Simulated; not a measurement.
## V_O in Al2O3 (R-3c), charge 0

How does the lattice of Al2O3 (R-3c) respond to V_O at charge 0, and which states lie at the filling edge? The model is a cell of 80 host atoms with 1 O taken out.

Program: an electronic-structure code. Level of theory: plane-wave PAW DFT, PBEsol; relaxation of all atoms of a supercell; PAW set soft_1. Results are calculated unless marked as measured.

## 1. The structure

The cell holds 79 atoms: 32 Al and 47 O. Cell: a = 10.278 Å, b = 10.278 Å, c = 10.278 Å, α = 55.3°, β = 55.3°, γ = 55.3°. It derives from Al2O3 (space group R-3c). Nearest the centre at fractional (0.625, 0.278, 0.472): Al41 at 1.86 Å, Al2 at 1.86 Å, Al53 at 1.97 Å, Al52 at 1.97 Å, O79 at 2.53 Å, O16 at 2.53 Å, O18 at 2.62 Å, O57 at 2.62 Å.

Coordinates:

```xyz
79
Lattice="4.7733 2.7559 8.6752 -4.7733 2.7559 8.6752 0.0000 -5.5117 8.6752" Properties=species:S:1:pos:R:3 pbc="T T T"
Al    0.0000    0.0000    8.4318
Al    0.0000    0.0000   11.0875
Al    0.0000    0.0000    1.9254
Al    0.0000    0.0000    4.5810
O     0.9268   -1.3779    5.4220
O     1.6567    0.1137    7.5908
O    -1.6567   -0.1137    5.4220
O     0.7299    1.4916    5.4220
O    -0.7299   -1.4916    7.5908
O    -0.9268    1.3779    7.5908
Al    0.0000   -2.7559   12.7694
Al    0.0000   -2.7559   15.4251
Al    0.0000   -2.7559    6.2630
Al    0.0000   -2.7559    8.9187
O     0.9268   -4.1338    9.7597
O     1.6567   -2.6422   11.9285
O    -1.6567   -2.8695    9.7597
O     0.7299   -1.2643    9.7597
O    -0.7299   -4.2475   11.9285
O    -0.9268   -1.3779   11.9285
Al   -2.3867    1.3779   12.7694
Al   -2.3867    1.3779   15.4251
Al   -2.3867    1.3779    6.2630
Al   -2.3867    1.3779    8.9187
O    -1.4599    0.0000    9.7597
O    -0.7299    1.4916   11.9285
O    -4.0434    1.2643    9.7597
O    -1.6567    2.8695    9.7597
O    -3.1166   -0.1137   11.9285
O    -3.3134    2.7559   11.9285
Al   -2.3867   -1.3779   17.1071
Al   -2.3867   -1.3779   19.7627
Al   -2.3867   -1.3779   10.6006
Al   -2.3867   -1.3779   13.2563
O    -1.4599   -2.7559   14.0973
O    -0.7299   -1.2643   16.2661
O    -4.0434   -1.4916   14.0973
O    -1.6567    0.1137   14.0973
O    -3.1166   -2.8695   16.2661
O    -3.3134    0.0000   16.2661
Al    2.3867    1.3779   12.7694
Al    2.3867    1.3779   15.4251
Al    2.3867    1.3779    6.2630
Al    2.3867    1.3779    8.9187
O     3.3134    0.0000    9.7597
O     4.0434    1.4916   11.9285
O     0.7299    1.2643    9.7597
O     3.1166    2.8695    9.7597
O     1.4599    2.7559   11.9285
Al    2.3867   -1.3779   17.1071
Al    2.3867   -1.3779   19.7627
Al    2.3867   -1.3779   10.6006
Al    2.3867   -1.3779   13.2563
O     3.3134   -2.7559   14.0973
O     4.0434   -1.2643   16.2661
O     0.7299   -1.4916   14.0973
O     3.1166    0.1137   14.0973
O     1.6567   -2.8695   16.2661
O     1.4599    0.0000   16.2661
Al    0.0000    2.7559   17.1071
Al    0.0000    2.7559   19.7627
Al    0.0000    2.7559   10.6006
Al    0.0000    2.7559   13.2563
O     0.9268    1.3779   14.0973
O     1.6567    2.8695   16.2661
O    -1.6567    2.6422   14.0973
O     0.7299    4.2475   14.0973
O    -0.7299    1.2643   16.2661
O    -0.9268    4.1338   16.2661
Al    0.0000    0.0000   21.4447
Al    0.0000    0.0000   24.1004
Al    0.0000    0.0000   14.9383
Al    0.0000    0.0000   17.5939
O     0.9268   -1.3779   18.4349
O     1.6567    0.1137   20.6037
O    -1.6567   -0.1137   18.4349
O     0.7299    1.4916   18.4349
O    -0.7299   -1.4916   20.6037
O    -0.9268    1.3779   20.6037
```

The host's dielectric constants go in as inputs: (3.29, 3.29, 3.26) for the electrons alone, (9.66, 9.66, 11.75) with the ions, computed on the host (DFPT, PBEsol).

The cell's shortest repeat is 9.5 Å.

## 2. Relaxing the atoms, PBEsol

Random displacements of about 0.04 Å break the site symmetry at the start, so that the relaxation can reach a distorted minimum if there is one. Forces are taken at one point at (¼, ¼, ¼).

q0.relax/input.yaml

```yaml
crystal:
  lattice:
    - [2.38665266, 1.37793456, 4.33762253]
    - [-2.38665266, 1.37793456, 4.33762253]
    - [0.0, -2.75586912, 4.33762253]
  atoms:
    - { symbol: Al, position: [0.647953, 0.647953, 0.647953] }
    - { symbol: Al, position: [0.852047, 0.852047, 0.852047] }
    - { symbol: Al, position: [0.147953, 0.147953, 0.147953] }
    - { symbol: Al, position: [0.352047, 0.352047, 0.352047] }
    - { symbol: O, position: [0.444168, 0.055832, 0.75] }
    - { symbol: O, position: [0.944168, 0.25, 0.555832] }
    - { symbol: O, position: [0.055832, 0.75, 0.444168] }
    - { symbol: O, position: [0.75, 0.444168, 0.055832] }
    - { symbol: O, position: [0.25, 0.555832, 0.944168] }
    - { symbol: O, position: [0.555832, 0.944168, 0.25] }
  supercell: [2, 2, 2]
  defects: [{ vacancy: 48 }]
basis:
  ecutwfc: 420
  xc_grid: 2
hamiltonian:
  xc: pbesol
  pseudopotentials: { kind: paw, paw: { folder: soft_1 }, xc_functional: pbe }
kpoints:
  mp_grid: { grid: [1, 1, 1], shift: [0.25, 0.25, 0.25] }
scf:
  occupations: { method: fixed }
  max_iter: 60
output:
  forces: true
  charged_corrections:
    epsilon: [3.29, 3.29, 3.26]
    static_epsilon: [9.66, 9.66, 11.75]
    defect_position: [0.625, 0.277916, 0.472084]
relax:
  f_tol: 0.015
  max_steps: 60
  random_displacement: { amplitude: 0.04, seed: 8001 }
checkpoint:
  write: "../q0.relax.run"
  compress: false
  write_wavefunctions: true
  write_every: 100000
```

On the command line:

```bash
> dft run input.yaml --threads 32 --pin off --max-ram 84787MiB --backend cuda --events-out ev --progress --plain --runs-dir out --max-vram 78GiB
```

Numbers of over 12 decimals in the logs are rounded to 6 here.

Output:

```text
[... repeated set-up lines and file paths are left out, and long positions are rounded to six places ...]
Engine: dft, aarch64-unknown-linux-gnu
Pseudopotentials: kind: paw
Pseudopotential: Al, paw, valence charge 3, recommended cutoff 420 eV (normal), soft_1/Al.paw
Pseudopotential: O, paw, valence charge 6, recommended cutoff 420 eV (normal), soft_1/O.paw
Functional definition: PBEsol
  exchange = pbesol_x
  correlation = pbesol_c
[...]
Crystal: 79 atoms, lattice volume = 684.717 Å³
Basis set: ecut = 420 eV, 13355 PW (Γ), exchange–correlation on 144×144×144 points (8 copies of the dense FFT grid, shifted against one another)
Bands: 268, of which v1, the nominal top of the filled ones, is band 189 counted from 1 (188 counted from 0)
Symmetry: 1 space group operations
k-points: 1
Non-local potential: Al, projectors of the file, l = 0: 2, l = 1: 2, l = 2: 1
Non-local potential: O, projectors of the file, l = 0: 2, l = 1: 2, l = 2: 1
PAW form: soft (Blöchl's): semilocal exchange-correlation on the pseudo side does not see the compensation charge
PAW frozen core: Al, regenerated for the run's functional, and the local potential with it (the file was generated under x = pbe(κ = 0.804, μ = 0.219515), c = pbe(β = 0.066725))
PAW frozen core: O, regenerated for the run's functional, and the local potential with it (the file was generated under x = pbe(κ = 0.804, μ = 0.219515), c = pbe(β = 0.066725))
PAW one-centre angular grid: Al, 110 points (default); XC on 64 Gauss nodes
PAW one-centre angular grid: O, 110 points (default); XC on 64 Gauss nodes
Initial density: superposition of atomic densities (chi_scale 0.1, normalization cell, long waves kept (reshape's long-wave potential 0.18 eV rms))
Initial wavefunctions: pseudopotential atomic-orbital guess
[...]
Functional: x = pbesol(κ = 0.804, μ = 0.123457), c = pbesol(β = 0.046)
SCF iter   1: F=—  HF=-43289.788673 eV  |Δ(HF+E_count)|=         —  Δρ=1.16e-1  dr2=8.84e1  Hψ=805
preconditioner: auto → Resta (q_TF=auto, 2.471 Å⁻¹)  ε∞=3.3  [insulator: Δε(μ)=4.019 eV  Ē_g=18.193 eV  n_scr=174 (ndim 8)  ℏωp=27.6 eV  f_vac=0.000  ε∞_Penn≈3.3]
SCF iter   2: F=—  HF=-43266.187196 eV  |Δ(HF+E_count)|=    2.36e1  Δρ=4.12e-2  dr2=6.01e0  Hψ=471
[...]
SCF iter   9: F=-43264.594712 eV  HF=-43264.594712 eV  |Δ(HF+E_count)|=   1.23e-6  Δρ=4.56e-6  dr2=8.90e-8  Hψ=674
SCF 1 converged in 9 iterations: F = -43264.594712 eV  dr2 = 8.90e-8
  greatest PAW one-centre occupation: 0.858 electrons in one spin orbital (limit 2), on the O atom at site 15 (counted from 0), in its partial waves of l = 0
relax step   1: F+E_penalty+E_count = -43264.59471199 eV  Δ(F+E_penalty+E_count) = +0.000e0 eV  max|allowed force component| = 1.442e0 eV/Å  Δτ_max = 0.0000 Å  (9 SCF iters, dr2 threshold 5.63e-6 eV, accepted)
[... the SCF cycles and remarks between the steps are left out from here to the last step ...]
relax step   2: F+E_penalty+E_count = -43265.23505503 eV  Δ(F+E_penalty+E_count) = -6.403e-1 eV  max|allowed force component| = 9.835e-1 eV/Å  Δτ_max = 0.0333 Å  (5 SCF iters, dr2 threshold 1.00e-4 eV, accepted)
relax step   3: F+E_penalty+E_count = -43265.74254434 eV  Δ(F+E_penalty+E_count) = -5.075e-1 eV  max|allowed force component| = 1.116e-1 eV/Å  Δτ_max = 0.0731 Å  (5 SCF iters, dr2 threshold 6.05e-5 eV, accepted)
relax step   4: F+E_penalty+E_count = -43265.75012413 eV  Δ(F+E_penalty+E_count) = -7.580e-3 eV  max|allowed force component| = 2.898e-2 eV/Å  Δτ_max = 0.0207 Å  (5 SCF iters, dr2 threshold 7.78e-7 eV, accepted)
[...]
SCF iter   1: F=—  HF=-43265.748903 eV  |Δ(HF+E_count)|=         —  Δρ=1.55e-4  dr2=1.65e-4  Hψ=526
[...]
SCF iter   2: F=—  HF=-43265.748862 eV  |Δ(HF+E_count)|=   4.07e-5  Δρ=7.98e-5  dr2=4.38e-5  Hψ=276
SCF iter   3: F=—  HF=-43265.750493 eV  |Δ(HF+E_count)|=   1.63e-3  Δρ=3.41e-5  dr2=6.01e-6  Hψ=334
SCF iter   4: F=—  HF=-43265.750492 eV  |Δ(HF+E_count)|=   1.41e-6  Δρ=6.88e-6  dr2=2.67e-7  Hψ=370
SCF iter   5: F=-43265.750492 eV  HF=-43265.750492 eV  |Δ(HF+E_count)|=   4.23e-8  Δρ=1.82e-6  dr2=1.79e-8  Hψ=730
SCF 5 converged in 5 iterations: F = -43265.750492 eV  dr2 = 1.79e-8
relax step   5: F+E_penalty+E_count = -43265.75049174 eV  Δ(F+E_penalty+E_count) = -3.676e-4 eV  max|allowed force component| = 5.146e-3 eV/Å  Δτ_max = 0.0049 Å  (5 SCF iters, accepted)
[...]
NSCF: frozen V_eff on 1 k-points
the band table was solved once a step of the walk had ended and its energy, with any forces and stress, was formed, with the checks that follow a solve (1766 applications of the Hamiltonian). They found nothing against the state; [...]
SCF converged after 5 iterations
Free energy (F): -43265.750492 eV
Harris-Foulkes:  -43265.750492 eV  (|F-HF|=1.10e-8)
Internal energy: -43265.750492 eV  (E = F + TS)
E sigma→0 (E₀):  -43265.750492 eV
Fermi energy:    9.731867 eV
--- Per-component energies (eV) ---
  E_band       = 415.840810
  E_kinetic    = 8913.352289
  E_local      = -15737.626874  (includes V_loc(G=0)·N_el)
  E_nonlocal   = 2773.509953
  E_hartree    = 5983.010563
  E_xc         = -4605.692778
  E_vxc        = -5319.027200  (∫ρ·V_xc dr)
  E_paw        = -22020.232103  (= ΣΔE_a)
  E_vpaw       = -2180.425673  (= ΣTr[D̂ρ^β])
  E_aug_tail   = 0.037255  (compensation charges beyond the density's cutoff)
  E_ewald      = -18574.379779
  E_core_change = 2.270982  (= ΣΔE_core)
  E_smearing   = -0.000000  (= −TS)
  E_closure    = 0.000000  (closes the sum)
  Σ components = -43265.750492   (vs F -43265.750492, Δ=0.00e0)
--- Forces (eV/Å), atoms counted from 1 ---
  atom   1  Al    -0.00067688     0.00155784    -0.00097154
  atom   2  Al    -0.00352501     0.00123317    -0.00507924
  [... 4 atoms left out ...]
  [... 73 more lines of this table ...]
  max |Σ_I F_I| component: 7.58e-6 eV/Å
--- Band table (eV) ---
  k-point 0: bands = ["-11.6264", "-11.1119", "-10.6793", "-10.6725", "-10.6440", "-10.6160", "-10.5847", "-10.5341", "-10.3954", [... rest cut ...]
--- Relaxed structure (5 steps of the walk, 5 accepted, 0 SCFs on fresh bases) ---
  F+E_penalty+E_count = -43265.75049174 eV   max|allowed force component| = 5.146e-3 eV/Å
  atoms:
    - { symbol: Al, position: [0.324235, 0.324578, 0.324773] }
    - { symbol: Al, position: [0.437072, 0.419210, 0.427760] }
    [... 4 atoms left out ...]
  [... 73 more lines of this table ...]
```

Run time: 3.5 s. Hardware: 1 × NVIDIA GB200 with 32 threads of Arm Neoverse V2, shared host; peak memory 1.3 GiB.

Relaxation path:

```
step  energy less that of the first step (eV)  largest force component (eV/Å)
   1                                   0.0000                          1.4416
   2                                  -0.6403                          0.9835
   3                                  -1.1478                          0.1116
   4                                  -1.1554                          0.0290
   5                                  -1.1558                          0.0051
```

The atoms that moved most (Å, from the sites as typed, ahead of the random displacement, the mean shift of all atoms taken out):

```
atom      dx      dy      dz  length
 Al2   0.082   0.005   0.052   0.098
Al41  -0.045  -0.069  -0.052   0.097
Al33   0.017   0.016  -0.002   0.024
 Al4  -0.022  -0.007   0.002   0.024
 O79  -0.016   0.010  -0.002   0.019
 O16  -0.001   0.019   0.002   0.019
Al53   0.006  -0.012   0.010   0.017
Al52   0.008  -0.011  -0.010   0.017
```

The largest force component ends at 0.0051 eV/Å, within the tolerance of 0.015 eV/Å. The energy fell by 1.16 eV, counted from the randomly displaced start.

The atoms nearest to the centre after the run:

```
atom  distance (Å)
 Al2         1.762
Al41         1.764
Al53         1.993
Al52         1.993
 O16         2.513
 O79         2.514
 O18         2.620
 O57         2.620
```

## 3. A series in cutoff

q0.e250/input.yaml

```yaml
crystal:
  checkpoint: "../q0.relax.run"
  host: checkpoint
basis:
  ecutwfc: 250
  xc_grid: 2
hamiltonian:
  xc: pbesol
  pseudopotentials: { kind: paw, paw: { folder: soft_1 }, xc_functional: pbe }
kpoints:
  mp_grid: { grid: [1, 1, 1], shift: [0.25, 0.25, 0.25] }
scf:
  occupations: { method: fixed }
  max_iter: 60
output:
  forces: true
  charged_corrections:
    epsilon: [3.29, 3.29, 3.26]
    static_epsilon: [9.66, 9.66, 11.75]
    defect_position: [0.625, 0.277916, 0.472084]
  eigenvalues: true
checkpoint:
  write: "../q0.e250.run"
  compress: false
  write_wavefunctions: false
  write_every: 100000
```

Single points on the same structure, on 1 × NVIDIA GB200 with 32 threads of Arm Neoverse V2, shared host:

```
    setting  threads  energy less the last (eV)  largest force (eV/Å)  SCF cycles   time  peak memory (GiB)
ecutwfc 250       32                    65.8082                 0.210          10  1.3 s                1.1
ecutwfc 300       32                    15.3794                 0.076           9  1.4 s                1.1
ecutwfc 350       32                     3.0991                 0.023           9  1.4 s                1.1
ecutwfc 420       32                     0.1837                 0.005           9  1.6 s                1.2
ecutwfc 500       32                     0.0323                 0.005           9  1.4 s                1.2
ecutwfc 600       32                     0.0128                 0.006           9  1.6 s                1.2
ecutwfc 750       32                     0.0000                 0.006           9  1.7 s                1.2
```

## 4. Results

- charge: 0
- total moment: none, the run has no spin polarisation
- energy gained in the first finished relaxation of this state as set up: 1.16 eV, from the randomly displaced start
- largest displacement from the ideal sites: 0.10 Å
- atoms nearest to the centre: Al 1.76, Al 1.76, Al 1.99, Al 1.99, O 2.51, O 2.51 Å

In words: At charge 0 the cell relaxes by 1.16 eV from its start (a figure that depends in part on that start) in its first finished relaxation; after the last one (PBEsol) atoms stand up to 0.10 Å from the ideal sites. The energy fell by 1.156 eV from the randomly displaced start; against the sites as typed, Al2 ends farthest off, by 0.10 Å, once the mean shift is taken out. The character of the states at the filling edge was not obtained, because no run with that analysis finished for this charge. What this leaves open: one k-point off the zone centre stands for the whole zone; PBEsol makes the gap too small and tends to spread out bound carriers.

[Logs are printed without paths, hosts, clocks, repeated set-up lines and the standing remarks that a program may print on its own settings, such as how far it seeks lower states.]

[Hosts, paths, dates, database ids (printed as entryN), source tags and the programs' standing remarks are cut or masked in the printed files.]

[A defect's name tells the site on which it was built; relaxed atoms can leave that site.]

[For some hosts the program warned that the k-mesh of the response run may be too coarse for force constants and the static dielectric constant; such warnings are not shown here.]
